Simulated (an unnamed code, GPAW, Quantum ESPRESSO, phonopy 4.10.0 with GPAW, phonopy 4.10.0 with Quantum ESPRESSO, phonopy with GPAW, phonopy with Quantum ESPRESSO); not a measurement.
# TaC (Fm-3m): converging finite-displacement phonons

Wanted: convergence of finite-displacement phonons of TaC (Fm-3m).

Program: Quantum ESPRESSO 7.5. Level of theory: DFT LDA, plane waves, GBRV ultrasoft pseudopotentials (first level). Results are calculated unless marked as measured.

This is a report of a sequence of runs, with most program output left out.

The database entry behind the starting cell differs from later determinations by our own check (0.1 to 0.3 % short, probably kX units), so it need not match the best structure at ambient conditions.

## 1. The structure

Symmetry: Fm-3m, No. 225, cubic system. Conventional cell: a = 4.446 Å, b = 4.446 Å, c = 4.446 Å, α = 90.00°, β = 90.00°, γ = 90.00°. Nearest to Ta lie 6 C at 2.22 Å. C has 6 Ta at 2.22 Å nearest. Farther neighbours are not listed.

Coordinates:

```cif
data_structure
_symmetry_space_group_name_H-M 'Fm-3m'
_symmetry_Int_Tables_number 225
_cell_length_a 4.4460
_cell_length_b 4.4460
_cell_length_c 4.4460
_cell_angle_alpha 90.000
_cell_angle_beta 90.000
_cell_angle_gamma 90.000
_cell_volume 87.88
loop_
_atom_site_label
_atom_site_type_symbol
_atom_site_symmetry_multiplicity
_atom_site_Wyckoff_symbol
_atom_site_fract_x
_atom_site_fract_y
_atom_site_fract_z
_atom_site_occupancy
Ta1 Ta 4 a 0.00000 0.00000 0.00000 1
C1 C 4 b 0.50000 0.00000 0.00000 1
```

## 2. A probe with smearing

A cheap run with smearing and empty bands tells whether the crystal has a gap, which sets the smearing width and the k meshes later on.

This step: DFT LDA, scalar-relativistic, plane waves, PAW; PAW set soft_1 (unnamed code).

The input, input.yaml:

```yaml
crystal:
  lattice:
    - [0.0, 2.223, 2.223]
    - [2.223, 0.0, 2.223]
    - [2.223, 2.223, 0.0]
  atoms:
    - { symbol: Ta, position: [0.0, 0.0, 0.0] }
    - { symbol: C, position: [0.5, 0.5, 0.5] }
kpoints:
  mp_grid: { grid: [8, 8, 8] }
hamiltonian:
  xc: lda
  pseudopotentials: { kind: paw, paw: { folder: soft_1 }, xc_functional: pbe }
scf:
  occupations: { method: gaussian, width: 0.1 }
output:
  forces: true
  stress: true
  eigenvalues: true
```

Run with:

```
$ dft run input.yaml --threads 4 --pin off --max-ram 9216MiB --backend cpu --events-out ev --progress --plain --runs-dir out
```

Run time: 0.45 s. Hardware: 4 threads of Arm Neoverse V1, shared host; peak memory 0.26 GiB; 1.1 s of CPU time.

Worked out from the results:

| Item | Value |
| --- | --- |
| pressure | -7.410 GPa |
| volume per atom | 10.99 Å³ |
| gap on the k-mesh | 0 eV |

No gap opens on this mesh, so smearing is kept; the start stands at -7.4 GPa.

## 3. Relaxing the cell, Quantum ESPRESSO LDA

A level has its own equilibrium cell, which is sought here; levels that aren't relaxed below take the first one's cell. Plane waves with GBRV ultrasoft potentials: the basis doesn't move with the atoms and converges with the cutoff.

This step: DFT LDA, plane waves, GBRV ultrasoft pseudopotentials (Quantum ESPRESSO 7.5).

The input, relax.py:

```python
import os
import numpy as np
from ase.io import read, write
from ase.calculators.espresso import Espresso, EspressoProfile
from ase.constraints import FixSymmetry
from ase.optimize import BFGS
from ase.filters import FrechetCellFilter

def calculator(label):
    return Espresso(profile=EspressoProfile(command='mpirun -n 4 pw.x -nk 4', pseudo_dir=os.path.abspath('pseudo')), directory=label,
                    pseudopotentials={'Ta': 'Ta.upf', 'C': 'C.upf'}, kpts=(16, 16, 16),
                    input_data=dict(ecutwfc=61.0, ecutrho=366.0, occupations='smearing', smearing='fd', degauss=0.00735, conv_thr=1e-10,
                                    mixing_beta=0.7, electron_maxstep=200, tprnfor=True, tstress=True))

atoms = read('POSCAR')
atoms.set_constraint(FixSymmetry(atoms, symprec=1e-3))
atoms.calc = calculator('relax')
opt = BFGS(FrechetCellFilter(atoms), trajectory='relax.traj')
if not opt.run(fmax=0.002, steps=80):
    raise RuntimeError('relaxation not converged')
print('cell', atoms.cell.cellpar().round(4), 'volume per atom', round(atoms.get_volume() / len(atoms), 4))
```

The input, POSCAR:

```
Ta C 
 1.0000000000000000
     0.0000000000000000    2.2229999999999999    2.2229999999999999
     2.2229999999999999    0.0000000000000000    2.2229999999999999
     2.2229999999999999    2.2229999999999999    0.0000000000000000
 Ta  C  
   1   1
Direct
  0.0000000000000000  0.0000000000000000 -0.0000000000000000
  0.5000000000000000  0.5000000000000000  0.5000000000000000
```

Run with:

```
$ python relax.py
```

Step by step:

```tsv
step	energy less that of the first step (eV)	volume (Å³)
1	0.0000	21.97
2	-0.0078	21.74
3	-0.0102	21.51
4	-0.0102	21.51
```

```tsv
conventional cell, symmetrised	before	after	change
a (Å)	4.446	4.415	-0.7 %
b (Å)	4.446	4.415	-0.7 %
c (Å)	4.446	4.415	-0.7 %
volume (Å³/atom)	10.99	10.76	-2.1 %
```

Final coordinates:

```
Ta C
1.0
     0.00000    2.20741    2.20741
     2.20741    0.00000    2.20741
     2.20741    2.20741    0.00000
Ta C
1 1
Direct
  0.00000 0.00000 0.00000
  0.50000 0.50000 0.50000
```

Numbers from this step:

- volume per atom: 10.76 Å³

The cutoff is raised for this step, since the stress converges more slowly than the forces and a low one would shrink the cell.

## 4. Displaced cells, Quantum ESPRESSO LDA (own cell)

At the zone centre all cells move alike, so single atoms of the unit cell are moved, by 0.02 Å along the few directions that symmetry leaves unlike. A plane-wave run of another program serves as the yardstick of the series.

The input, forces.py:

```python
import os
import numpy as np
from ase.io import read, write
from ase.calculators.espresso import Espresso, EspressoProfile
from glob import glob

def calculator(label):
    return Espresso(profile=EspressoProfile(command='mpirun -n 4 pw.x -nk 4', pseudo_dir=os.path.abspath('pseudo')), directory=label,
                    pseudopotentials={'Ta': 'Ta.upf', 'C': 'C.upf'}, kpts=(16, 16, 16),
                    input_data=dict(ecutwfc=45.0, ecutrho=270.0, occupations='smearing', smearing='fd', degauss=0.00735, conv_thr=1e-10,
                                    mixing_beta=0.7, electron_maxstep=200, tprnfor=True, tstress=False))

forces = []
for name in sorted(glob('POSCAR-*')):
    atoms = read(name, format='vasp')
    atoms.calc = calculator(name.replace('POSCAR', 'disp'))
    forces.append(atoms.get_forces())
    print(name, 'energy', round(atoms.get_potential_energy(), 6), 'eV  largest force', round(float(abs(forces[-1]).max()), 5), 'eV/A', flush=True)
np.save('forces.npy', np.array(forces))
```

The input, POSCAR:

```
Ta C 
 1.0000000000000000
     0.0000000000000000    2.2074108999999988    2.2074108999999988
     2.2074108999999993    0.0000000000000000    2.2074108999999993
     2.2074108999999993    2.2074108999999988    0.0000000000000000
 Ta  C  
   1   1
Direct
  0.0000000000000000  0.0000000000000000 -0.0000000000000000
  0.5000000000000000  0.5000000000000000  0.5000000000000000
```

The input, displace.py:

```python
import phonopy
from phonopy.interface.calculator import read_crystal_structure, write_supercells_with_displacements

cell, info = read_crystal_structure('POSCAR', interface_mode='vasp')
ph = phonopy.Phonopy(cell, supercell_matrix=[1, 1, 1], primitive_matrix='P')
ph.generate_displacements(distance=0.02)
write_supercells_with_displacements('vasp', ph.supercell, ph.supercells_with_displacements)
ph.save('phonopy_disp.yaml')
print(len(ph.supercells_with_displacements), 'displaced supercells of', len(ph.supercell), 'atoms')
```

Run with:

```
$ python displace.py
$ python forces.py
```

The largest force component is 0.19 eV/Å. The forces are taken at 45 Ry, well under the cutoff of the relaxation, so they carry a larger basis error.

## 5. Force constants by phonopy, Quantum ESPRESSO LDA (own cell)

Forces over shifts give the constants, symmetry fills in the rest, and the drift of the forces is removed so that the acoustic modes vanish at Γ.

The input, phonons.py:

```python
import numpy as np
import phonopy

ph = phonopy.load('phonopy_disp.yaml', produce_fc=False, is_nac=False)
f = np.load('forces.npy')
ph.forces = f - f.mean(axis=1, keepdims=True)
ph.produce_force_constants()
ph.symmetrize_force_constants()
ph.run_qpoints([[0, 0, 0]])
print('THz', np.round(ph.qpoints.frequencies[0], 3))
ph.set_irreps([0, 0, 0], degeneracy_tolerance=0.05)
ph.show_irreps()
```

Run with:

```
$ python phonons.py
```

Numbers from this step:

```
highest optical zone-centre mode (no LO-TO term) : 573.4 cm⁻¹
lowest optical zone-centre mode                  : 573.4 cm⁻¹
```

No LO-TO term; unit eigenvectors of the mass-weighted matrix. The modes at Γ (shares of kinetic energy by element, %):

```tsv
mode	frequency (cm⁻¹)	symmetry	Ta %	C %
1	0.0	T1u	94	6
2	0.0	T1u	94	6
3	0.0	T1u	94	6
4	573.4	T1u	6	94
5	573.4	T1u	6	94
6	573.4	T1u	6	94
```

Displacements in mode 4 (573.4 cm⁻¹), the largest set to 1:
```
Ta1  0.00 -0.06 -0.07
C2   0.00  0.86  1.00
```

The lowest optical mode at Γ lies at 573 cm⁻¹.

## 6. Forces on displaced atoms, cutoff 800 eV

The cutoff sets the plane-wave basis or, with atomic orbitals, the real-space grid on which the energy ripples as atoms move; second derivatives magnify both errors, so it is scanned. Plane waves don't move with the atoms and converge with the cutoff; the PAW setups add fixed atomic parts.

This step: DFT LDA, scalar-relativistic, plane waves, GPAW PAW setups (GPAW 26.7.0).

The input, forces.py:

```python
import os
import numpy as np
from ase.io import read, write
from gpaw import GPAW, PW, FermiDirac
from glob import glob
from ase.parallel import parprint, world

def calculator(label):
    return GPAW(mode=PW(800), xc='LDA', kpts={'size': (16, 16, 16), 'gamma': True}, occupations=FermiDirac(0.1),
                convergence={'forces': 1e-4, 'density': 1e-7}, maxiter=200, txt=label + '.txt')

forces = []
for name in sorted(glob('POSCAR-*')):
    atoms = read(name, format='vasp')
    atoms.calc = calculator(name.replace('POSCAR', 'disp'))
    forces.append(atoms.get_forces())
    parprint(name, 'energy', round(atoms.get_potential_energy(), 6), 'eV  largest force', round(float(abs(forces[-1]).max()), 5), 'eV/A', flush=True)
if world.rank == 0:
    np.save('forces.npy', np.array(forces))
```

POSCAR is that of step 4.

displace.py is that of step 4.

Run with:

```
$ python displace.py
$ mpirun -n 4 gpaw python forces.py
```

The largest force component is 0.19 eV/Å.

## 7. Force constants by phonopy, cutoff 800 eV

phonons.py is that of step 5.

Run with:

```
$ python phonons.py
```

The highest optical mode goes from 573 cm⁻¹ in the first run to 565 cm⁻¹ in the same cell.

## 8. The two compared: Quantum ESPRESSO LDA GBRV ultrasoft 45 (own cell) and GPAW LDA 800

Both runs label their modes, so like is set beside like.

Numbers from this step:

```
root-mean-square difference : 8.76 cm⁻¹
largest difference          : 8.76 cm⁻¹
```

Optical modes, paired by symmetry label. Frequencies side by side, by row:

```tsv
q (reciprocal lattice)	mode	Quantum ESPRESSO LDA GBRV ultrasoft 45 (own cell) (cm⁻¹)	GPAW LDA 800 (cm⁻¹)
0 0 0	4	573.4	564.6
0 0 0	5	573.4	564.6
0 0 0	6	573.4	564.6
```

The largest difference on the solved modes is 8.8 cm⁻¹, 1.5 % of the first level's highest frequency, on a mode that goes from 573 to 565 cm⁻¹.

## 9. Displaced cells, cutoff 200 eV

Edit forces.py of step 6 so:

```diff
@@ -8,3 +8,3 @@
 def calculator(label):
-    return GPAW(mode=PW(800), xc='LDA', kpts={'size': (16, 16, 16), 'gamma': True}, occupations=FermiDirac(0.1),
+    return GPAW(mode=PW(200), xc='LDA', kpts={'size': (16, 16, 16), 'gamma': True}, occupations=FermiDirac(0.1),
                 convergence={'forces': 1e-4, 'density': 1e-7}, maxiter=200, txt=label + '.txt')
```

POSCAR is that of step 6.

displace.py is that of step 6.

Run with:

```
$ python displace.py
$ mpirun -n 4 gpaw python forces.py
```

The largest force component is 0.21 eV/Å.

## 10. From forces to phonons, cutoff 200 eV

phonons.py is that of step 7.

Run with:

```
$ python phonons.py
```

The highest optical mode goes from 573 cm⁻¹ in the first run to 605 cm⁻¹ in the same cell.

## 11. The two compared: Quantum ESPRESSO LDA GBRV ultrasoft 45 (own cell) and GPAW LDA 200

Worked out from the results:

```yaml
root_mean_square_difference: 31.86 cm⁻¹
largest_difference: 31.86 cm⁻¹
```

Optical modes, paired by symmetry label. Frequencies side by side, by row:

```tsv
q (reciprocal lattice)	mode	Quantum ESPRESSO LDA GBRV ultrasoft 45 (own cell) (cm⁻¹)	GPAW LDA 200 (cm⁻¹)
0 0 0	4	573.4	605.2
0 0 0	5	573.4	605.2
0 0 0	6	573.4	605.2
```

The largest difference on the solved modes is 31.9 cm⁻¹, 5.6 % of the first level's highest frequency, on a mode that goes from 573 to 605 cm⁻¹.

## 12. Displaced cells, cutoff 300 eV

Edit forces.py of step 9 so:

```diff
@@ -8,3 +8,3 @@
 def calculator(label):
-    return GPAW(mode=PW(200), xc='LDA', kpts={'size': (16, 16, 16), 'gamma': True}, occupations=FermiDirac(0.1),
+    return GPAW(mode=PW(300), xc='LDA', kpts={'size': (16, 16, 16), 'gamma': True}, occupations=FermiDirac(0.1),
                 convergence={'forces': 1e-4, 'density': 1e-7}, maxiter=200, txt=label + '.txt')
```

POSCAR is that of step 9.

displace.py is that of step 9.

Run with:

```
$ python displace.py
$ mpirun -n 4 gpaw python forces.py
```

The largest force component is 0.18 eV/Å.

## 13. From forces to phonons, cutoff 300 eV

phonons.py is that of step 10.

Run with:

```
$ python phonons.py
```

The highest optical mode goes from 573 cm⁻¹ in the first run to 561 cm⁻¹ in the same cell.

## 14. The two compared: Quantum ESPRESSO LDA GBRV ultrasoft 45 (own cell) and GPAW LDA 300

Numbers from this step:

| Property | Result |
| --- | --- |
| root-mean-square difference | 12.49 cm⁻¹ |
| largest difference | 12.49 cm⁻¹ |

Optical modes, paired by symmetry label. Frequencies side by side, by row:

```tsv
q (reciprocal lattice)	mode	Quantum ESPRESSO LDA GBRV ultrasoft 45 (own cell) (cm⁻¹)	GPAW LDA 300 (cm⁻¹)
0 0 0	4	573.4	560.9
0 0 0	5	573.4	560.9
0 0 0	6	573.4	560.9
```

The largest difference on the solved modes is 12.5 cm⁻¹, 2.2 % of the first level's highest frequency, on a mode that goes from 573 to 561 cm⁻¹.

## 15. Displaced cells, cutoff 400 eV

Edit forces.py of step 12 so:

```diff
@@ -8,3 +8,3 @@
 def calculator(label):
-    return GPAW(mode=PW(300), xc='LDA', kpts={'size': (16, 16, 16), 'gamma': True}, occupations=FermiDirac(0.1),
+    return GPAW(mode=PW(400), xc='LDA', kpts={'size': (16, 16, 16), 'gamma': True}, occupations=FermiDirac(0.1),
                 convergence={'forces': 1e-4, 'density': 1e-7}, maxiter=200, txt=label + '.txt')
```

POSCAR is that of step 12.

displace.py is that of step 12.

Run with:

```
$ python displace.py
$ mpirun -n 4 gpaw python forces.py
```

The largest force component is 0.19 eV/Å.

## 16. Force constants by phonopy, cutoff 400 eV

phonons.py is that of step 13.

Run with:

```
$ python phonons.py
```

The highest optical mode goes from 573 cm⁻¹ in the first run to 566 cm⁻¹ in the same cell.

## 17. The two compared: Quantum ESPRESSO LDA GBRV ultrasoft 45 (own cell) and GPAW LDA 400

Numbers from this step:

```yaml
root_mean_square_difference: 7.11 cm⁻¹
largest_difference: 7.11 cm⁻¹
```

Optical modes, paired by symmetry label. Frequencies side by side, by row:

```tsv
q (reciprocal lattice)	mode	Quantum ESPRESSO LDA GBRV ultrasoft 45 (own cell) (cm⁻¹)	GPAW LDA 400 (cm⁻¹)
0 0 0	4	573.4	566.3
0 0 0	5	573.4	566.3
0 0 0	6	573.4	566.3
```

The largest difference on the solved modes is 7.1 cm⁻¹, 1.2 % of the first level's highest frequency, on a mode that goes from 573 to 566 cm⁻¹.

## 18. Displaced cells, cutoff 550 eV

Edit forces.py of step 15 so:

```diff
@@ -8,3 +8,3 @@
 def calculator(label):
-    return GPAW(mode=PW(400), xc='LDA', kpts={'size': (16, 16, 16), 'gamma': True}, occupations=FermiDirac(0.1),
+    return GPAW(mode=PW(550), xc='LDA', kpts={'size': (16, 16, 16), 'gamma': True}, occupations=FermiDirac(0.1),
                 convergence={'forces': 1e-4, 'density': 1e-7}, maxiter=200, txt=label + '.txt')
```

POSCAR is that of step 15.

displace.py is that of step 15.

Run with:

```
$ python displace.py
$ mpirun -n 4 gpaw python forces.py
```

The largest force component is 0.19 eV/Å.

## 19. Force constants by phonopy, cutoff 550 eV

phonons.py is that of step 16.

Run with:

```
$ python phonons.py
```

The highest optical mode goes from 573 cm⁻¹ in the first run to 565 cm⁻¹ in the same cell.

## 20. The two compared: Quantum ESPRESSO LDA GBRV ultrasoft 45 (own cell) and GPAW LDA 550

Numbers from this step:

```yaml
root_mean_square_difference: 8.65 cm⁻¹
largest_difference: 8.65 cm⁻¹
```

Optical modes, paired by symmetry label. Frequencies side by side, by row:

```tsv
q (reciprocal lattice)	mode	Quantum ESPRESSO LDA GBRV ultrasoft 45 (own cell) (cm⁻¹)	GPAW LDA 550 (cm⁻¹)
0 0 0	4	573.4	564.7
0 0 0	5	573.4	564.7
0 0 0	6	573.4	564.7
```

The largest difference on the solved modes is 8.7 cm⁻¹, 1.5 % of the first level's highest frequency, on a mode that goes from 573 to 565 cm⁻¹.

## 21. The ladder

Results are set side by side.

Optical modes at the zone centre, no LO-TO term. Levels:

```tsv
level	volume (Å³/atom)	highest (cm⁻¹)	median (cm⁻¹)	lowest optical (cm⁻¹)	imaginary modes
Quantum ESPRESSO LDA GBRV ultrasoft 45 (own cell)	10.76	573.4	573.4	573.4	0
GPAW LDA 800	10.76	564.6	564.6	564.6	0
GPAW LDA 200	10.76	605.2	605.2	605.2	0
GPAW LDA 300	10.76	560.9	560.9	560.9	0
GPAW LDA 400	10.76	566.3	566.3	566.3	0
GPAW LDA 550	10.76	564.7	564.7	564.7	0
```

The highest mode spans 560.9 to 605.2 cm⁻¹ over the rows.

## 22. Results

- space group after relaxation: Fm-3m
- highest and lowest optical mode, Quantum ESPRESSO LDA GBRV ultrasoft 45 (own cell): 573 and 573 cm⁻¹
- highest and lowest optical mode, GPAW LDA 800: 565 and 565 cm⁻¹
- highest and lowest optical mode, GPAW LDA 200: 605 and 605 cm⁻¹
- highest and lowest optical mode, GPAW LDA 300: 561 and 561 cm⁻¹
- highest and lowest optical mode, GPAW LDA 400: 566 and 566 cm⁻¹
- highest and lowest optical mode, GPAW LDA 550: 565 and 565 cm⁻¹
- highest optical zone-centre mode (no LO-TO term) (first level): 573.4 cm⁻¹

Beside GPAW LDA 800, GPAW LDA 300, GPAW LDA 400 and GPAW LDA 550 hold all modes within the tolerance of 6 cm⁻¹, while GPAW LDA 200 moves one by 40.6 cm⁻¹. Against the plane-wave reference GPAW LDA 800 misses by 1.5 % of its highest frequency (root mean square), an offset that the series doesn't resolve (program, basis, potentials). With Quantum ESPRESSO LDA the optical modes of TaC at the zone centre lie at 573 cm⁻¹, so it is stable at Γ. No row of the table has an imaginary mode at the zone centre; other wavevectors were not solved. All members share one cell. These are harmonic frequencies at zero temperature: anharmonic shifts and linewidths and thermal expansion are left out. Spin-orbit coupling is left out, which can matter for the heavy elements here. In a metal the frequencies hang on the k mesh and the smearing, most of all near Kohn anomalies. The runs are without spin polarisation, although the cell has an odd electron count or an open d or f shell, so a magnetic state was not tested. The unnamed code's run uses PAW files made for PBE under another functional. The electrons are smeared by 0.1 eV in the forces, which acts like an electron temperature; in a metal or semimetal, modes can move by several per cent with it and with the k mesh.

[Host names and launcher messages were left out of these logs when they were recorded.]

[Logs are printed without paths, hosts, clocks, repeated set-up lines and the standing remarks that a program may print on its own settings, such as how far it seeks lower states.]

[Hosts, paths, dates, database ids (printed as entryN), source tags and the programs' standing remarks are cut or masked in the printed files.]
